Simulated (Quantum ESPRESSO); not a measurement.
# CaSe (Fm-3m): a volume series of phonon spectra, part 2 of 9

Aim: how the vibrations of CaSe shift with volume, and the expansion that follows.

Measurements to reproduce:
- heat capacity C_P per formula unit 48.1 J/mol/K near room temperature (given in “High-Throughput Prediction of Finite-Temperature Properties using the Quasi-Harmonic Approximation”, 2016, arXiv:1603.06924)

Quantum ESPRESSO 7.5; DFT PBE+D3(BJ), scalar-relativistic, plane waves, GBRV ultrasoft pseudopotentials.

So far. Step 2 (A first coarse run): The start is under -1.1 GPa at this level and looks like an insulator or semiconductor on this mesh.

The database entry behind the starting cell differs from later determinations by our own check (0.1 to 0.3 % short, probably kX units), so it need not match the best structure at ambient conditions.

**3. Relaxation**

Phonons are second derivatives about a minimum, so cell and atoms are relaxed first, inside the symmetry of the start.

relax.in reads:

```
 &control
    calculation='vc-relax',
    prefix='x',
    outdir='./tmp',
    pseudo_dir='./pseudo',
    tprnfor=.true.,
    tstress=.true.,
    forc_conv_thr=2.0d-05,
    etot_conv_thr=1.0d-07,
    nstep=40,
 /
 &system
    ibrav=0,
    nat=2,
    ntyp=2,
    ecutwfc=40.0,
    ecutrho=240.0,
    occupations='fixed',
    nbnd=10,
    vdw_corr='grimme-d3',
    dftd3_version=4,
    dftd3_threebody=.false.,
 /
 &electrons
    conv_thr=1.0d-11,
    mixing_beta=0.7,
    electron_maxstep=100,
 /
 &ions
 /
 &cell
    press_conv_thr=0.1,
 /
ATOMIC_SPECIES
 Ca     40.0780  Ca.upf
 Se     78.9710  Se.upf
CELL_PARAMETERS angstrom
     0.000000000    2.956000000    2.956000000
     2.956000000    0.000000000    2.956000000
     2.956000000    2.956000000    0.000000000
ATOMIC_POSITIONS crystal
 Ca     0.000000000   0.000000000   0.000000000
 Se     0.500000000   0.500000000   0.500000000
K_POINTS automatic
 8 8 8 0 0 0
```

Command:

```
$ OMP_NUM_THREADS=1 mpirun -n 4 pw.x -nk 4 -in relax.in > relax.out
```

The log of the run:

```text
[banner, memory and clock lines left out]
Program PWSCF v.7.5

     Message from routine setup:
     using ibrav=0 with symmetry is DISCOURAGED, use correct ibrav instead

     G-vector sticks info

     bravais-lattice index     =            0
     lattice parameter (alat)  =       7.8998  a.u.
     unit-cell volume          =     348.6100 (a.u.)^3
     number of atoms/cell      =            2
     number of atomic types    =            2
     number of electrons       =        16.00
     number of Kohn-Sham states=           10
     kinetic-energy cutoff     =      40.0000  Ry
     charge density cutoff     =     240.0000  Ry
     scf convergence threshold =      1.0E-11
     mixing beta               =       0.7000
     number of iterations used =            8  plain     mixing
     energy convergence thresh.=      1.0E-07
     force convergence thresh. =      2.0E-05
     press convergence thresh. =      1.0E-01
     Exchange-correlation= SLA  PW   PBE  PBE
                           (   1   4   3   4   0   0   0)
     nstep                     =           40

     celldm(1)=   7.899840  celldm(2)=   0.000000  celldm(3)=   0.000000
     celldm(4)=   0.000000  celldm(5)=   0.000000  celldm(6)=   0.000000

     crystal axes: (cart. coord. in units of alat)
               a(1) = (   0.000000   0.707107   0.707107 )
               a(2) = (   0.707107   0.000000   0.707107 )
               a(3) = (   0.707107   0.707107   0.000000 )

     reciprocal axes: (cart. coord. in units 2 pi/alat)
               b(1) = ( -0.707107  0.707107  0.707107 )
               b(2) = (  0.707107 -0.707107  0.707107 )
               b(3) = (  0.707107  0.707107 -0.707107 )

     PseudoPot. # 1 for Ca read from file:
     ./pseudo/Ca.upf
     Pseudo is Ultrasoft + core correction, Zval = 10.0
     Using radial grid of  845 points,  6 beta functions with:
                l(1) =   0
                l(2) =   0
                l(3) =   1
                l(4) =   1
                l(5) =   2
                l(6) =   2
     Q(r) pseudized with  8 coefficients,  rinner =    1.500   1.500   1.500
                                                       1.500   1.500

     PseudoPot. # 2 for Se read from file:
     ./pseudo/Se.upf
     Pseudo is Ultrasoft + core correction, Zval =  6.0
     Using radial grid of  877 points,  6 beta functions with:
                l(1) =   0
                l(2) =   0
                l(3) =   1
                l(4) =   1
                l(5) =   2
                l(6) =   2
     Q(r) pseudized with  8 coefficients,  rinner =    1.300   1.300   1.300
                                                       1.300   1.300

     atomic species   valence    mass     pseudopotential
     Ca               10.00    40.07800     Ca( 1.00)
     Se                6.00    78.97100     Se( 1.00)

     48 Sym. Ops., with inversion, found

   Cartesian axes

     site n.     atom                  positions (alat units)
         1        Ca     tau(   1) = (   0.0000000   0.0000000   0.0000000  )
         2        Se     tau(   2) = (   0.7071068   0.7071068   0.7071068  )

     DFT-D3 Dispersion Correction (no 3-body):
       Reference C6 values for interpolation:

         atom   Coordination number   C6
         Ca         0.000          4705.37
         Ca         0.983          3050.38
         Ca         1.935           686.67
         Se         0.000           427.35
         Se         0.990           427.57
         Se         1.981           421.05

       Values used:

         atom   Coordination number  R0_AB[au]  C6      C8
         Ca        11.043            3.877    686.67 103151.01
         Se         5.909            3.332    421.05  29958.36

         Molecular C6 ( Ry / a.u.^6 ) =      2157.16

     number of k points=    29
                       cart. coord. in units 2pi/alat
        k(    1) = (   0.0000000   0.0000000   0.0000000), wk =   0.0039062
        k(    2) = (   0.0883883   0.0883883  -0.0883883), wk =   0.0312500
        k(    3) = (   0.1767767   0.1767767  -0.1767767), wk =   0.0312500
        k(    4) = (   0.2651650   0.2651650  -0.2651650), wk =   0.0312500
        k(    5) = (  -0.3535534  -0.3535534   0.3535534), wk =   0.0156250
        k(    6) = (   0.1767767   0.0000000   0.0000000), wk =   0.0234375
        k(    7) = (   0.2651650   0.0883883  -0.0883883), wk =   0.0937500
        k(    8) = (   0.3535534   0.1767767  -0.1767767), wk =   0.0937500
        k(    9) = (  -0.2651650  -0.4419417   0.4419417), wk =   0.0937500
        k(   10) = (  -0.1767767  -0.3535534   0.3535534), wk =   0.0937500
        k(   11) = (  -0.0883883  -0.2651650   0.2651650), wk =   0.0937500
        k(   12) = (   0.0000000  -0.1767767   0.1767767), wk =   0.0468750
        k(   13) = (   0.3535534   0.0000000   0.0000000), wk =   0.0234375
        k(   14) = (   0.4419417   0.0883883  -0.0883883), wk =   0.0937500
        k(   15) = (  -0.1767767  -0.5303301   0.5303301), wk =   0.0937500
        k(   16) = (  -0.0883883  -0.4419417   0.4419417), wk =   0.0937500
[...]
Dense  grid:    22075 G-vectors     FFT dimensions: (  40,  40,  40)

     Smooth grid:    11935 G-vectors     FFT dimensions: (  32,  32,  32)

     Initial potential from superposition of free atoms

     starting charge      15.9945, renormalised to      16.0000
     Starting wfcs are   14 randomized atomic wfcs

     per-process dynamical memory:    43.2 Mb

     Self-consistent Calculation

     iteration #  1     ecut=    40.00 Ry     beta= 0.70
     Davidson diagonalization with overlap
     ethr =  1.00E-02,  avg # of iterations =  2.1

     Threshold (ethr) on eigenvalues was too large:
     Diagonalizing with lowered threshold

     Davidson diagonalization with overlap
     ethr =  3.08E-04,  avg # of iterations =  2.3

     total energy              =    -118.86558371 Ry
     estimated scf accuracy    <       0.04498865 Ry

     iteration #  2     ecut=    40.00 Ry     beta= 0.70
     Davidson diagonalization with overlap
     ethr =  2.81E-04,  avg # of iterations =  2.5

     total energy              =    -118.87538016 Ry
     estimated scf accuracy    <       0.00875095 Ry

     iteration #  3     ecut=    40.00 Ry     beta= 0.70
     Davidson diagonalization with overlap
     ethr =  5.47E-05,  avg # of iterations =  2.9

     total energy              =    -118.87746019 Ry
     estimated scf accuracy    <       0.00030842 Ry

     iteration #  4     ecut=    40.00 Ry     beta= 0.70
     Davidson diagonalization with overlap
     ethr =  1.93E-06,  avg # of iterations =  7.5

[...]
site n.     atom                  positions (alat units)
         1        Ca     tau(   1) = (   0.0000000  -0.0000000  -0.0000000  )
         2        Se     tau(   2) = (   0.7019298   0.7019298   0.7019298  )

     DFT-D3 Dispersion Correction (no 3-body):
       Reference C6 values for interpolation:

         atom   Coordination number   C6
         Ca         0.000          4705.37
         Ca         0.983          3050.38
         Ca         1.935           686.67
         Se         0.000           427.35
         Se         0.990           427.57
         Se         1.981           421.05

       Values used:

         atom   Coordination number  R0_AB[au]  C6      C8
         Ca        11.432            3.877    686.67 103151.01
         Se         5.958            3.332    421.05  29958.36

         Molecular C6 ( Ry / a.u.^6 ) =      2157.16

     number of k points=    29
                       cart. coord. in units 2pi/alat
[...]
k(   22) = (   0.3561610   0.1780805   0.0000000), wk =   0.0937500
        k(   23) = (  -0.2671207  -0.4452012   0.6232817), wk =   0.1875000
        k(   24) = (  -0.1780805  -0.3561610   0.5342415), wk =   0.0937500
        k(   25) = (  -0.1780805  -0.5342415   0.7123220), wk =   0.0937500
        k(   26) = (  -0.0890402  -0.4452012   0.6232817), wk =   0.1875000
        k(   27) = (   0.0000000  -0.3561610   0.5342415), wk =   0.0937500
        k(   28) = (  -0.7123220   0.1780805   0.0000000), wk =   0.0468750
        k(   29) = (  -0.7123220   0.3561610   0.0000000), wk =   0.0234375

     Dense  grid:    21547 G-vectors     FFT dimensions: (  40,  40,  40)

     Smooth grid:    11575 G-vectors     FFT dimensions: (  32,  32,  32)

     Initial potential from superposition of free atoms

     starting charge      15.9945, renormalised to      16.0000
     Starting wfcs are   14 randomized atomic wfcs

     per-process dynamical memory:    47.4 Mb

     Self-consistent Calculation

[...]
c_bands:  1 eigenvalues not converged
     c_bands:  1 eigenvalues not converged
[...]
total energy              =    -118.87780082 Ry
[...]
iteration #  5     ecut=    40.00 Ry     beta= 0.70
     Davidson diagonalization with overlap
     ethr =  1.81E-07,  avg # of iterations =  2.9

     total energy              =    -118.87780698 Ry
     estimated scf accuracy    <       0.00000050 Ry

     iteration #  6     ecut=    40.00 Ry     beta= 0.70
     Davidson diagonalization with overlap
     ethr =  3.13E-09,  avg # of iterations =  6.8

     total energy              =    -118.87780842 Ry
     estimated scf accuracy    <       0.00000020 Ry

     iteration #  7     ecut=    40.00 Ry     beta= 0.70
     Davidson diagonalization with overlap
     ethr =  1.26E-09,  avg # of iterations =  2.1

     total energy              =    -118.87780848 Ry
     estimated scf accuracy    <          5.1E-09 Ry

     iteration #  8     ecut=    40.00 Ry     beta= 0.70
     Davidson diagonalization with overlap
     ethr =  3.20E-11,  avg # of iterations =  5.7

     total energy              =    -118.87780848 Ry
     estimated scf accuracy    <          9.4E-10 Ry

     iteration #  9     ecut=    40.00 Ry     beta= 0.70
     Davidson diagonalization with overlap
     ethr =  5.85E-12,  avg # of iterations =  2.3

     total energy              =    -118.87780848 Ry
     estimated scf accuracy    <          2.2E-10 Ry

     iteration # 10     ecut=    40.00 Ry     beta= 0.70
     Davidson diagonalization with overlap
     ethr =  1.40E-12,  avg # of iterations =  3.4

     total energy              =    -118.87780848 Ry
     estimated scf accuracy    <          1.3E-12 Ry

     iteration # 11     ecut=    40.00 Ry     beta= 0.70
     Davidson diagonalization with overlap
     ethr =  1.00E-13,  avg # of iterations =  5.4

     total energy              =    -118.87780848 Ry
     estimated scf accuracy    <          5.4E-12 Ry

     iteration # 12     ecut=    40.00 Ry     beta= 0.70
     Davidson diagonalization with overlap
     ethr =  1.00E-13,  avg # of iterations =  2.2

     End of self-consistent calculation

          k = 0.0000 0.0000 0.0000 (  1459 PWs)   bands (ev):

[...]
k = 0.0890 0.0890-0.0890 (  1444 PWs)   bands (ev):

[...]
k = 0.1781 0.1781-0.1781 (  1447 PWs)   bands (ev):

[...]
k = 0.2671 0.2671-0.2671 (  1447 PWs)   bands (ev):

[...]
k = 0.1781 0.0000-0.0000 (  1439 PWs)   bands (ev):

[...]
k = 0.2671 0.0890-0.0890 (  1447 PWs)   bands (ev):

[...]
k = 0.3562 0.1781-0.1781 (  1452 PWs)   bands (ev):

[...]
k = 0.3562 0.0000-0.0000 (  1475 PWs)   bands (ev):

[...]
k = 0.4452 0.0890-0.0890 (  1444 PWs)   bands (ev):

[...]
k =-0.0890-0.4452 0.4452 (  1471 PWs)   bands (ev):

[...]
k =-0.0000-0.3562 0.3562 (  1464 PWs)   bands (ev):

[...]
k = 0.5342-0.0000 0.0000 (  1455 PWs)   bands (ev):

[...]
k =-0.0890-0.6233 0.6233 (  1463 PWs)   bands (ev):

[...]
k = 0.0000-0.5342 0.5342 (  1472 PWs)   bands (ev):

[...]
k =-0.7123-0.0000 0.0000 (  1428 PWs)   bands (ev):

[...]
k = 0.3562 0.1781 0.0000 (  1450 PWs)   bands (ev):

   -33.4178 -14.4882 -14.4417 -14.4266  -5.1303   3.9015   5.2877   5.3391
     9.6799  11.0199

          k =-0.2671-0.4452 0.6233 (  1462 PWs)   bands (ev):

   -33.4157 -14.5105 -14.4511 -14.4318  -4.9566   3.5170   4.7962   5.0892
    10.1682  11.5469

          k =-0.1781-0.3562 0.5342 (  1452 PWs)   bands (ev):

   -33.4148 -14.5202 -14.4531 -14.4354  -4.8820   3.3715   4.5976   4.9965
    10.7801  11.0684

          k =-0.1781-0.5342 0.7123 (  1442 PWs)   bands (ev):

   -33.4148 -14.5010 -14.4556 -14.4453  -4.9822   3.6991   4.9810   5.0701
     9.2331  11.4092

          k =-0.0890-0.4452 0.6233 (  1458 PWs)   bands (ev):

   -33.4139 -14.4983 -14.4708 -14.4481  -4.9098   3.8374   4.4002   4.9186
     9.9378  11.4582

          k = 0.0000-0.3562 0.5342 (  1463 PWs)   bands (ev):

   -33.4142 -14.4992 -14.4739 -14.4407  -4.8985   3.7384   4.3623   4.9222
    10.8117  10.8660

          k =-0.7123 0.1781 0.0000 (  1460 PWs)   bands (ev):

   -33.4135 -14.5000 -14.4613 -14.4572  -4.9499   3.8296   4.8811   4.9055
     9.0723  11.4695

          k =-0.7123 0.3562 0.0000 (  1448 PWs)   bands (ev):

   -33.4135 -14.4806 -14.4806 -14.4609  -4.9006   4.2410   4.2410   4.5523
    10.6979  10.6979

     highest occupied, lowest unoccupied level (ev):     6.2769    8.2460

!    total energy              =    -118.87780848 Ry
     estimated scf accuracy    <          3.2E-14 Ry

     The total energy is the sum of the following terms:
     one-electron contribution =     -28.26448006 Ry
     hartree contribution      =      19.21435141 Ry
     xc contribution           =     -41.75901064 Ry
     ewald contribution        =     -68.01542911 Ry
     DFT-D3 Dispersion         =      -0.05324008 Ry

     convergence has been achieved in  12 iterations

     Forces acting on atoms (cartesian axes, Ry/au):

     atom    1 type  1   force =     0.00000000   -0.00000000   -0.00000000
     atom    2 type  2   force =    -0.00000000    0.00000000    0.00000000

     Total force =     0.000000     Total SCF correction =     0.000000

     Computing stress (Cartesian axis) and pressure

          total   stress  (Ry/bohr**3)                   (kbar)     P=       -0.01
  -0.00000007  -0.00000000  -0.00000000           -0.01       -0.00       -0.00
  -0.00000000  -0.00000007  -0.00000000           -0.00       -0.01       -0.00
  -0.00000000  -0.00000000  -0.00000007           -0.00       -0.00       -0.01

     XML data file, charge density, pseudopotentials, collected wavefunctions
```

Elapsed: 15 s, on 4 MPI ranks of Arm Neoverse V2, shared host.

The steps of the relaxation:

| step | energy less that of the first step (eV) | largest force (eV/Å) | volume (Å³) |
| --- | --- | --- | --- |
| 1 | 0.0000 | 0.0000 | 51.66 |
| 2 | -0.0018 | 0.0000 | 51.37 |
| 3 | -0.0035 | 0.0000 | 50.93 |
| 4 | -0.0040 | 0.0000 | 50.52 |
| 5 | -0.0040 | 0.0000 | 50.53 |
| 6 | -0.0038 | 0.0000 | 50.53 |

| conventional cell, symmetrised | before | after | change |
| --- | --- | --- | --- |
| a (Å) | 5.912 | 5.869 | -0.7 % |
| b (Å) | 5.912 | 5.869 | -0.7 % |
| c (Å) | 5.912 | 5.869 | -0.7 % |
| volume (Å³/atom) | 25.83 | 25.27 | -2.2 % |

The relaxed structure:

```xyz
2
Lattice="0.0000 2.9344 2.9344 2.9344 0.0000 2.9344 2.9344 2.9344 0.0000" Properties=species:S:1:pos:R:3 pbc="T T T"
Ca    0.0000    0.0000    0.0000
Se    2.9344    2.9344    2.9344
```

Numbers from this step:

```yaml
volume_per_atom: 25.27 Å³
pressure: -0.001 GPa
gap_on_the_k_mesh: 1.969 eV
```

After the last step pw.x solved the final cell once more on a basis chosen for it, which moves the energy without moving the atoms.

[end of part 2 of 9]

[Logs are printed without paths, hosts, clocks, repeated set-up lines and the standing remarks that a program may print on its own settings, such as how far it seeks lower states.]

[Hosts, paths, dates, database ids (printed as entryN), source tags and the programs' standing remarks are cut or masked in the printed files.]

[A step with changed settings may run another functional than the one named; its input shows which.]

[Of the runs on displaced cells, only some may be shown.]
